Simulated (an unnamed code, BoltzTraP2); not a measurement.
# Band extrema and thermoelectric coefficients of CsH

How do electrons and holes move in CsH? Find the band edges, their curvature and the transport coefficients against doping.

Method: DFT LDA, scalar-relativistic, plane waves, PAW, in the unnamed code.

## 1. Set-up

The structure is cubic, space group Pm-3m (No. 221). The conventional cell has a = 3.818 Å, b = 3.818 Å, c = 3.818 Å, α = 90.00°, β = 90.00°, γ = 90.00°. Nearest to Cs lie 8 H at 3.31 Å. Nearest to H lie 8 Cs at 3.31 Å. Farther neighbours are not listed.

## 2. A first look on a coarse mesh

A coarse mesh with broad smearing shows cheaply whether there is a gap and how far the cell is from rest. The later settings follow from it.

input.yaml reads:

```yaml
crystal:
  lattice:
    - [3.818409, 0.0, 0.0]
    - [0.0, 3.818409, 0.0]
    - [0.0, 0.0, 3.818409]
  atoms:
    - { symbol: Cs, position: [0.0, 0.0, 0.0] }
    - { symbol: H, position: [0.5, 0.5, 0.5] }
kpoints:
  mp_grid: { grid: [6, 6, 6] }
hamiltonian:
  xc: lda
scf:
  occupations: { method: gaussian, width: 0.1 }
output:
  forces: true
  stress: true
  eigenvalues: true
```

Launch:

```
> dft run input.yaml --threads 2 --pin off --max-ram 5120MiB --backend cpu --events-out ev --progress --plain --runs-dir out
```

Numbers of over 12 decimals in the logs are rounded to 6 here.

Log:

```text
Engine: dft, aarch64-unknown-linux-gnu
Pseudopotentials: kind: paw
Pseudopotential: Cs, paw, valence charge 9, recommended cutoff 420 eV (normal), Cs.paw
Pseudopotential: H, paw, valence charge 1, recommended cutoff 420 eV (normal), H.paw
Functional definition: SPW92
  exchange = slater_x
  correlation = pw_c
Crystal: 2 atoms, lattice volume = 55.673 Å³
Basis set: ecut = 420 eV, 1045 PW (Γ)
Bands: 9, of which v1, the nominal top of the filled ones, is band 5 counted from 1 (4 counted from 0)
Symmetry: 48 space group operations
Space group: Pm-3m (ITA 221), of the structure as read, at distance tolerance 3.8e-5 Å
k-points: 20 of 216
Non-local potential: Cs, projectors of the file, l = 0: 3, l = 1: 2, l = 2: 2, l = 3: 2
Non-local potential: H, projectors of the file, l = 0: 2, l = 1: 1
PAW form: soft (Blöchl's): semilocal exchange-correlation on the pseudo side does not see the compensation charge
PAW frozen core: Cs, regenerated for the run's functional, and the local potential with it (the file was generated under x = pbe(κ = 0.804, μ = 0.219515), c = pbe(β = 0.066725))
PAW one-centre angular grid: Cs, 194 points (default); XC on 64 Gauss nodes
PAW one-centre angular grid: H, 110 points (default); XC on 64 Gauss nodes
Initial density: superposition of atomic densities (neutral atoms: chi_scale 0, normalization atom), corrected by the library's trained network
Initial wavefunctions: pseudopotential atomic-orbital guess
Functional: x = slater, c = lda
SCF iter   1: F=—  HF=-5520.924396 eV  |F-HF|=—  |Δ(HF+E_count)|=         —  Δρ=8.70e-3  dr2=5.09e-2  ethr=1.77e-3  ⟨swp⟩=5.9  Hψ=1448  notcnv=0
preconditioner: auto → none  [insulator: Δε(μ)=2.018 eV  Ē_g=11.640 eV  σ=0.100 eV  W_gap=1.00  n_scr=6 (ndim 8)  ℏωp=14.1 eV  f_vac=0.000  D(μ)=0.00/eV (n_scr^D=0)  ε∞_Penn≈2.5]
SCF iter   2: F=—  HF=-5520.906365 eV  |F-HF|=—  |Δ(HF+E_count)|=   1.80e-2  Δρ=1.48e-3  dr2=1.04e-3  ethr=5.09e-4  ⟨swp⟩=2.0  Hψ=403  notcnv=0
SCF iter   3: F=—  HF=-5520.906149 eV  |F-HF|=—  |Δ(HF+E_count)|=   2.17e-4  Δρ=5.89e-4  dr2=1.32e-4  ethr=1.04e-5  ⟨swp⟩=1.2  Hψ=185  notcnv=0
SCF iter   4: F=—  HF=-5520.906141 eV  |F-HF|=—  |Δ(HF+E_count)|=   7.82e-6  Δρ=8.60e-5  dr2=1.76e-6  ethr=1.32e-6  ⟨swp⟩=2.1  Hψ=266  notcnv=0
SCF iter   5: F=—  HF=-5520.906141 eV  |F-HF|=—  |Δ(HF+E_count)|=   5.89e-7  Δρ=1.45e-5  dr2=1.23e-7  ethr=1.76e-8  ⟨swp⟩=2.0  Hψ=261  notcnv=0
SCF iter   6: F=-5520.906141 eV  HF=-5520.906141 eV  |F-HF|=1.27e-11  |Δ(HF+E_count)|=   6.02e-8  Δρ=1.11e-6  dr2=5.90e-10  ethr=1.00e-9  ⟨swp⟩=5.0  Hψ=909  notcnv=0
SCF 1 converged in 6 iterations: F = -5520.906141 eV  dr2 = 5.90e-10
  greatest PAW one-centre occupation: 0.928 electrons in one spin orbital (limit 2), on the Cs atom at site 0 (counted from 0), in its partial waves of l = 0
SCF converged after 6 iterations
Free energy (F): -5520.906141 eV
Harris-Foulkes:  -5520.906141 eV  (|F-HF|=1.27e-11)
Internal energy: -5520.906141 eV  (E = F + TS)
E sigma→0 (E₀):  -5520.906141 eV
Fermi energy:    5.359830 eV
--- Per-component energies (eV) ---
  E_band       = -53.910660
  E_kinetic    = 154.663964
  E_local      = -237.113505  (includes V_loc(G=0)·N_el)
  E_nonlocal   = 33.695807
  E_hartree    = 78.181107
  E_xc         = -181.456171
  E_vxc        = -137.908701  (∫ρ·V_xc dr)
  E_paw        = -4903.238849  (= ΣΔE_a)
  E_vpaw       = -23.609604  (= ΣTr[D̂ρ^β])
  E_aug_tail   = -0.000990  (compensation charges beyond the density's cutoff)
  E_ewald      = -465.908061
  E_core_change = 0.270556  (= ΣΔE_core)
  E_smearing   = -0.000000  (= −TS)
  E_closure    = -0.000000  (closes the sum)
  Σ components = -5520.906141   (vs F -5520.906141, Δ=0.00e0)
--- Forces (eV/Å), atoms counted from 1 ---
  atom   1  Cs     0.00000000     0.00000000     0.00000000
  atom   2  H      0.00000000     0.00000000     0.00000000
  max |Σ_I F_I| component: 1.28e-30 eV/Å
--- Stress (GPa, compression-positive) ---
       -1.939491      -0.000000       0.000000
        0.000000      -1.939491       0.000000
        0.000000       0.000000      -1.939491
  P = ⅓ Tr σ = -1.9395 GPa (-19.395 kbar)
--- Band table (eV; the first three rows and the last of 20) ---
  k-point 0: bands = ["-17.6989", "-3.6944", "-3.6944", "-3.6944", "2.1002", "7.3166", "7.3166", "11.1896", "13.5956"]
  k-point 1: bands = ["-17.6605", "-4.1559", "-3.6553", "-3.6553", "2.5221", "7.4795", "7.7729", "10.5615", "11.9080"]
  k-point 2: bands = ["-17.5815", "-4.9233", "-3.5749", "-3.5749", "3.3800", "7.2642", "7.8700", "10.5995", "10.5995"]
  k-point 19: bands = ["-17.2471", "-4.6984", "-4.6984", "-4.6984", "4.2131", "6.6993", "6.6993", "6.6993", "14.9689"]
```

Elapsed: 0.64 s, on 2 threads of Arm Neoverse V1, shared host; peak memory 0.27 GiB.

This step gave:

| Property | Result |
| --- | --- |
| free energy | -5520.9061 eV |
| pressure | -1.939 GPa |
| energy per atom | -2760.4531 eV |
| volume per atom | 27.84 Å³ |
| VBM k | -0.5, -0.5, -0.5 |
| CBM k | 0, 0, -0.5 |
| gap on the ground-state mesh | 2.298 eV |
| direct gap on the ground-state mesh | 2.486 eV |

The cell starts stretched (-1.9 GPa), and the mesh shows a gap of 2.30 eV.

## 3. Relaxing the structure

Gaps and masses hang on the geometry, which is therefore relaxed at this level first.

input.yaml, the sections that differ from step 2:

```yaml
kpoints:
  mp_grid: { grid: [8, 8, 8] }
scf:
  occupations: { method: gaussian, width: 0.02 }
output:
  forces: true
  stress: true
  eigenvalues: true
  write_density: true
  write_potential: true
  elf: true
  volumetric_format: npy
relax:
  adjacent_minimum: "off"
  f_tol: 0.005
  max_steps: 80
  cell: { stress_tol: 0.05 }
# crystal, hamiltonian: as in step 2
```

Log:

```text
[...]
Crystal: 2 atoms, lattice volume = 55.673 Å³
Basis set: ecut = 420 eV, 1045 PW (Γ)
Bands: 9, of which v1, the nominal top of the filled ones, is band 5 counted from 1 (4 counted from 0)
Symmetry: 48 space group operations
[...]
k-points: 35 of 512
[...]
SCF iter   1: F=—  HF=-5520.924531 eV  |F-HF|=—  |Δ(HF+E_count)|=         —  Δρ=8.71e-3  dr2=5.10e-2  ethr=1.77e-3  ⟨swp⟩=6.7  Hψ=2743  notcnv=0
[...]
SCF iter   6: F=-5520.906248 eV  HF=-5520.906248 eV  |F-HF|=3.43e-10  |Δ(HF+E_count)|=   7.08e-8  Δρ=1.46e-6  dr2=1.07e-9  ethr=1.00e-9  ⟨swp⟩=9.0  Hψ=2241  notcnv=0
SCF 1 converged in 6 iterations: F = -5520.906248 eV  dr2 = 1.07e-9
[...]
relax step   1: F+E_penalty+E_count = -5520.90624811 eV  Δ(F+E_penalty+E_count) = +0.000e0 eV  max|allowed force component| = 4.914e-30 eV/Å  Δτ_max = 0.0000 Å  P = -1.940 GPa  Ω = 55.673 Å³  (6 SCF iters, dr2 threshold 1.00e-7 eV, accepted)
Crystal: 2 atoms, lattice volume = 51.709 Å³
Basis set: ecut = 420 eV, 1021 PW (Γ)
[...]
iter 1 solved again at ethr=7.29e-5 eV; its pass at ethr=3.10e-3 eV (dr2=7.29e-3 eV) is discarded
[...]
SCF iter   4: F=-5520.945570 eV  HF=-5520.945570 eV  |F-HF|=1.44e-7  |Δ(HF+E_count)|=   3.41e-7  Δρ=1.63e-5  dr2=1.97e-7  ethr=2.00e-9  ⟨swp⟩=7.1  Hψ=2277  notcnv=0
SCF 2 converged in 4 iterations: F = -5520.945570 eV  dr2 = 1.97e-7
relax step   2: F+E_penalty+E_count = -5520.94557027 eV  Δ(F+E_penalty+E_count) = -3.932e-2 eV  max|allowed force component| = 8.957e-31 eV/Å  Δτ_max = 0.0000 Å  P = -1.122 GPa  Ω = 51.709 Å³  energy of the carried Pulay correction = +6.575e-4 eV  (4 SCF iters, dr2 threshold 2.00e-7 eV, accepted)
Crystal: 2 atoms, lattice volume = 47.114 Å³
Basis set: ecut = 420 eV, 925 PW (Γ)
[...]
SCF iter   6: F=-5520.957990 eV  HF=-5520.957990 eV  |F-HF|=8.94e-9  |Δ(HF+E_count)|=   2.07e-7  Δρ=5.16e-6  dr2=1.20e-8  ethr=2.00e-9  ⟨swp⟩=9.3  Hψ=2358  notcnv=0
SCF 3 converged in 6 iterations: F = -5520.957990 eV  dr2 = 1.20e-8
relax step   3: F+E_penalty+E_count = -5520.95798990 eV  Δ(F+E_penalty+E_count) = -1.242e-2 eV  max|allowed force component| = 2.465e-31 eV/Å  Δτ_max = 0.0000 Å  P = +0.456 GPa  Ω = 47.114 Å³  energy of the carried Pulay correction = +1.484e-3 eV  (6 SCF iters, dr2 threshold 2.00e-7 eV, accepted)
[...]
relax step   4: F+E_penalty+E_count = -5520.95931131 eV  Δ(F+E_penalty+E_count) = -1.321e-3 eV  max|allowed force component| = 2.630e-31 eV/Å  Δτ_max = 0.0000 Å  P = +0.013 GPa  Ω = 48.173 Å³  energy of the carried Pulay correction = +1.287e-3 eV  (4 SCF iters, dr2 threshold 2.00e-7 eV, accepted)
[...]
SCF iter   1: F=—  HF=-5520.958439 eV  |F-HF|=—  |Δ(HF+E_count)|=         —  Δρ=1.42e-4  dr2=9.55e-7  ethr=2.53e-6  ⟨swp⟩=2.9  Hψ=3536  notcnv=0
eigensolver tolerance schedule: the retry pair's looser diagonalisation over-reported the residual by 264.54 of it (diagonalisation noise at 0.28 of the residual, at the tolerance the schedule requests for it); recorded, not acted on — ethr = c·dr2/N_el stays at c = 1.0e-1
[...]
SCF iter   2: F=—  HF=-5520.958441 eV  |F-HF|=—  |Δ(HF+E_count)|=   2.25e-6  Δρ=7.03e-5  dr2=2.06e-7  ethr=9.55e-9  ⟨swp⟩=2.1  Hψ=396  notcnv=0
[...]
SCF iter   4: F=-5520.958442 eV  HF=-5520.958442 eV  |F-HF|=1.82e-12  |Δ(HF+E_count)|=   2.41e-9  Δρ=2.62e-7  dr2=1.92e-11  ethr=1.00e-12  ⟨swp⟩=4.9  Hψ=1561  notcnv=0
SCF 5 converged in 4 iterations: F = -5520.958442 eV  dr2 = 1.92e-11
relax step   5: F+E_penalty+E_count = -5520.95844201 eV  Δ(F+E_penalty+E_count) = +8.693e-4 eV  max|allowed force component| = 4.930e-31 eV/Å  Δτ_max = 0.0000 Å  P = -0.003 GPa  Ω = 48.173 Å³  stress off target by 3.31e-3 GPa  SCF on the basis re-selected at this cell (its energy is not comparable with the rows above)  (4 SCF iters)
basis re-selected at this cell: Δ(F+E_penalty+E_count) = +8.693e-4 eV, ΔP = -0.016 GPa vs the last step (what re-selecting the basis moved, of the pressure what is left beyond the Pulay correction that the steps carried, after the strain that the cell walked since its last selection, with what the two solves' SCF thresholds leave and, on support functions, any second-order correction that the steps lacked; it is no measure of the basis error at this ecutwfc). The dense FFT grid was sized anew with the basis: this SCF ran on 25×25×25 points, the steps before it on 27×27×27, so part of this shift can come from that change (see relax.cell in the input reference). [rest of the remark cut]
SCF converged after 4 iterations
Free energy (F): -5520.958442 eV
[...]
Internal energy: -5520.958442 eV  (E = F + TS)
E sigma→0 (E₀):  -5520.958442 eV
Fermi energy:    6.535026 eV
[...]
--- Stress (GPa, compression-positive) ---
       -0.003314       0.000000       0.000000
       -0.000000      -0.003314      -0.000000
        0.000000      -0.000000      -0.003314
  P = ⅓ Tr σ = -0.0033 GPa (-0.033 kbar)
--- Band table (eV; the first three rows and the last of 35) ---
[...]
--- Relaxed structure (4 steps of the walk, 4 accepted, 1 SCFs on fresh bases) ---
  F+E_penalty+E_count = -5520.95844201 eV   max|allowed force component| = 4.930e-31 eV/Å   (the final SCF, on the basis selected at the relaxed cell)
  cell:  # Å, volume = 48.1729 Å³
    - [3.638599, 0, 0]
    - [0, 3.638599, 0]
    - [0, 0, 3.638599]
  atoms:
    - { symbol: Cs, position: [0, 0, 0] }
    - { symbol: H, position: [0.500000, 0.500000, 0.500000] }
```

Wall time 4.6 s (2 threads); peak memory 0.31 GiB; 8.7 s of CPU time.

Relaxation path:

```
step  energy less that of the first step (eV)  largest force component (eV/Å)  pressure (GPa)  volume (Å³)
   1                                   0.0000                          0.0000           -1.94        55.67
   2                                  -0.0393                          0.0000           -1.12        51.71
   3                                  -0.0517                          0.0000            0.46        47.11
   4                                  -0.0531                          0.0000            0.01        48.17
  5*                                  -0.0522                          0.0000            0.00        48.17
```

Relaxation steps marked * repeat the geometry before them on a plane-wave basis chosen anew for their cell, so energy and pressure can jump there.

The run keeps the 48 symmetry operations that it works with, so distortions that break them were not tested.

```
conventional cell, symmetrised  before  after   change
                         a (Å)   3.818  3.639   -4.7 %
                         b (Å)   3.818  3.639   -4.7 %
                         c (Å)   3.818  3.639   -4.7 %
              volume (Å³/atom)   27.84  24.09  -13.5 %
```

Final coordinates:

```xyz
2
Lattice="3.6386 0.0000 0.0000 0.0000 3.6386 0.0000 0.0000 0.0000 3.6386" Properties=species:S:1:pos:R:3 pbc="T T T"
Cs    0.0000    0.0000    0.0000
H     1.8193    1.8193    1.8193
```

This step gave:

```
free energy                         : -5520.9584 eV
pressure                            : -0.003314 GPa
energy per atom                     : -2760.4792 eV
volume per atom                     : 24.09 Å³
CBM k                               : -0.5, -0.5, -0.5
gap on the ground-state mesh        : 2.420 eV
direct gap on the ground-state mesh : 2.420 eV
```

Electrostatic potential energy in the ac plane at fractional y = 0.500, with atoms of H within 0.2 Å of it. With pseudopotentials it is smooth inside the atoms' cores, unlike the true potential.

Values in eV, 14 rows by 14 columns, each cell a mean:
```
  6   6   7   8   8   9  10  10   9   9   8   7   7   6
  6   7   7   8   9   9  10  10  10   9   9   8   7   7
  7   7   8   9   9  10  10  10  10  10   9   8   8   7
  8   8   9   9  10  10  10  10  10  10  10   9   9   8
  9   9   9  10  10   9   7   6   8   9  10  10   9   9
  9   9  10  10   9   7  -7 -14  -2   8  10  10  10   9
  9  10  10  10   9   3 -17 -17 -14   6  10  10  10  10
  9  10  10  10   9   5 -11 -17  -7   7  10  10  10  10
  9   9   9  10  10   9   5   3   7   9  10  10   9   9
  8   8   9  10  10  10   9   9   9  10  10   9   9   8
  7   8   8   9  10  10  10  10  10  10   9   9   8   8
  7   7   7   8   9   9  10  10  10   9   9   8   7   7
  6   6   7   8   8   9  10  10   9   9   8   7   7   6
  6   6   7   7   8   9   9   9   9   9   8   7   6   6
```
Columns run along a (3.6 Å; values clipped at the 3rd and 97th percentile), rows up along c (3.6 Å). Atoms in or near the plane, at fractional coordinates: H at (0.50, 0.50).

Valence density in the ac plane at fractional y = 0.500, with atoms of H within 0.2 Å of it. It is the smooth field of the valence electrons, not physical close to the nuclei.

Values in e/Å³, 14 rows by 14 columns, each cell a mean:
```
0.1 0.1 0.1 0.0 0.0 0.0 0.0 0.0 0.0 0.0 0.0 0.0 0.1 0.1
0.1 0.1 0.0 0.0 0.0 0.0 0.0 0.0 0.0 0.0 0.0 0.0 0.0 0.1
0.0 0.0 0.0 0.0 0.1 0.1 0.1 0.1 0.1 0.1 0.1 0.0 0.0 0.0
0.0 0.0 0.0 0.1 0.1 0.1 0.2 0.2 0.1 0.1 0.1 0.1 0.0 0.0
0.0 0.0 0.0 0.1 0.1 0.2 0.3 0.3 0.3 0.2 0.1 0.1 0.0 0.0
0.0 0.0 0.1 0.1 0.2 0.3 0.6 0.8 0.5 0.3 0.1 0.1 0.0 0.0
0.0 0.0 0.1 0.1 0.2 0.4 0.9 1.3 0.8 0.3 0.2 0.1 0.0 0.0
0.0 0.0 0.1 0.1 0.2 0.4 0.7 0.9 0.6 0.3 0.2 0.1 0.0 0.0
0.0 0.0 0.0 0.1 0.1 0.2 0.4 0.4 0.3 0.2 0.1 0.1 0.0 0.0
0.0 0.0 0.0 0.1 0.1 0.1 0.2 0.2 0.2 0.1 0.1 0.1 0.0 0.0
0.0 0.0 0.0 0.1 0.1 0.1 0.1 0.1 0.1 0.1 0.1 0.0 0.0 0.0
0.1 0.1 0.0 0.0 0.0 0.0 0.1 0.1 0.1 0.0 0.0 0.0 0.0 0.1
0.1 0.1 0.1 0.0 0.0 0.0 0.0 0.0 0.0 0.0 0.0 0.0 0.1 0.1
0.1 0.1 0.1 0.0 0.0 0.0 0.0 0.0 0.0 0.0 0.0 0.0 0.1 0.1
```
Columns run along a (3.6 Å), rows up along c (3.6 Å). Atoms in or near the plane, at fractional coordinates: H at (0.50, 0.50).

ELF in the ac plane at fractional y = 0.500, with atoms of H within 0.2 Å of it. It is the smooth field of the valence electrons, not physical close to the nuclei.

Ten even steps from '0' (0.0) to '9' (1.0), each cell a mean:
```
00000000000000
00000122200000
00001477631000
00025899984100
00158999998300
00279999999620
00489999999720
00389999999720
00169999998410
00026999985100
00002688752000
00000134210000
00000000000000
00000000000000
```
Columns run along a (3.6 Å), rows up along c (3.6 Å). Atoms in or near the plane, at fractional coordinates: H at (0.50, 0.50).

## 4. Relaxing the structure

This relaxation starts from the cell in which the run before ended, with a plane-wave basis chosen for that cell.

Edit input.yaml of step 3 so:

```diff
@@ -2,5 +2,5 @@
   lattice:
-    - [3.818409, 0.0, 0.0]
-    - [0.0, 3.818409, 0.0]
-    - [0.0, 0.0, 3.818409]
+    - [3.63859862, 0.0, 0.0]
+    - [0.0, 3.63859862, 0.0]
+    - [0.0, 0.0, 3.63859862]
   atoms:
```

Log:

```text
[...]
Crystal: 2 atoms, lattice volume = 48.173 Å³
Basis set: ecut = 420 eV, 925 PW (Γ)
Bands: 9, of which v1, the nominal top of the filled ones, is band 5 counted from 1 (4 counted from 0)
Symmetry: 48 space group operations
[...]
k-points: 35 of 512
[...]
0.000000       0.000000      -0.003315
  P = ⅓ Tr σ = -0.0033 GPa (-0.033 kbar)
--- Band table (eV; the first three rows and the last of 35) ---
[...]
--- Relaxed structure (1 steps of the walk, 1 accepted, 1 SCFs on fresh bases) ---
[...]
cell:  # Å, volume = 48.1729 Å³
    - [3.63859862, 0.0, 0.0]
    - [0.0, 3.63859862, 0.0]
    - [0.0, 0.0, 3.63859862]
  atoms:
    - { symbol: Cs, position: [0.0, 0.0, 0.0] }
    - { symbol: H, position: [0.5, 0.5, 0.5] }
[key lines of the parts left out:]
SCF converged after 5 iterations
Free energy (F): -5520.958442 eV
Fermi energy:    6.535027 eV
```

Run time: 1.8 s. Hardware: 2 threads; peak memory 0.3 GiB.

Little changed from the start: no atom moved by 0.005 Å and no cell edge by 0.1 %.

Numbers from this step:

```
pressure : -0.003315 GPa
```

## 5. Tighter thresholds

The runs that follow take small differences, which need a base closer to rest than an ordinary relaxation gives.

input.yaml, the sections that differ from step 4:

```yaml
scf:
  occupations: { method: fixed }
output:
  forces: true
  stress: true
  eigenvalues: true
relax:
  adjacent_minimum: "off"
  f_tol: 0.001
  max_steps: 60
  cell: { stress_tol: 0.01 }
# crystal, kpoints, hamiltonian: as in step 4
```

Log:

```text
[...]
Crystal: 2 atoms, lattice volume = 48.173 Å³
Basis set: ecut = 420 eV, 925 PW (Γ)
Bands: 9, of which v1, the nominal top of the filled ones, is band 5 counted from 1 (4 counted from 0)
Symmetry: 48 space group operations
[...]
k-points: 35 of 512
[...]
0.000000       0.000000      -0.003312
  P = ⅓ Tr σ = -0.0033 GPa (-0.033 kbar)
--- Band table (eV; the first three rows and the last of 35) ---
[...]
--- Relaxed structure (1 steps of the walk, 1 accepted, 1 SCFs on fresh bases) ---
[...]
cell:  # Å, volume = 48.1729 Å³
    - [3.63859862, 0.0, 0.0]
    - [0.0, 3.63859862, 0.0]
    - [0.0, 0.0, 3.63859862]
  atoms:
    - { symbol: Cs, position: [0.0, 0.0, 0.0] }
    - { symbol: H, position: [0.5, 0.5, 0.5] }
[key lines of the parts left out:]
SCF converged after 8 iterations
Free energy (F): -5520.958442 eV
Fermi energy:    5.325282 eV
```

The job ended after 1.9 s (2 threads; peak memory 0.29 GiB; 3.4 s of CPU time).

Little changed from the start: no atom moved by 0.005 Å and no cell edge by 0.1 %.

This step gave:

```yaml
pressure: -0.003312 GPa
```

(Continued in part 2 of 4.)

[Launcher and loader lines and one remark on files are left out of these logs.]

[Logs are printed without paths, hosts, clocks, repeated set-up lines and the standing remarks that a program may print on its own settings, such as how far it seeks lower states.]

[Hosts, paths, dates, database ids (printed as entryN), source tags and the programs' standing remarks are cut or masked in the printed files.]
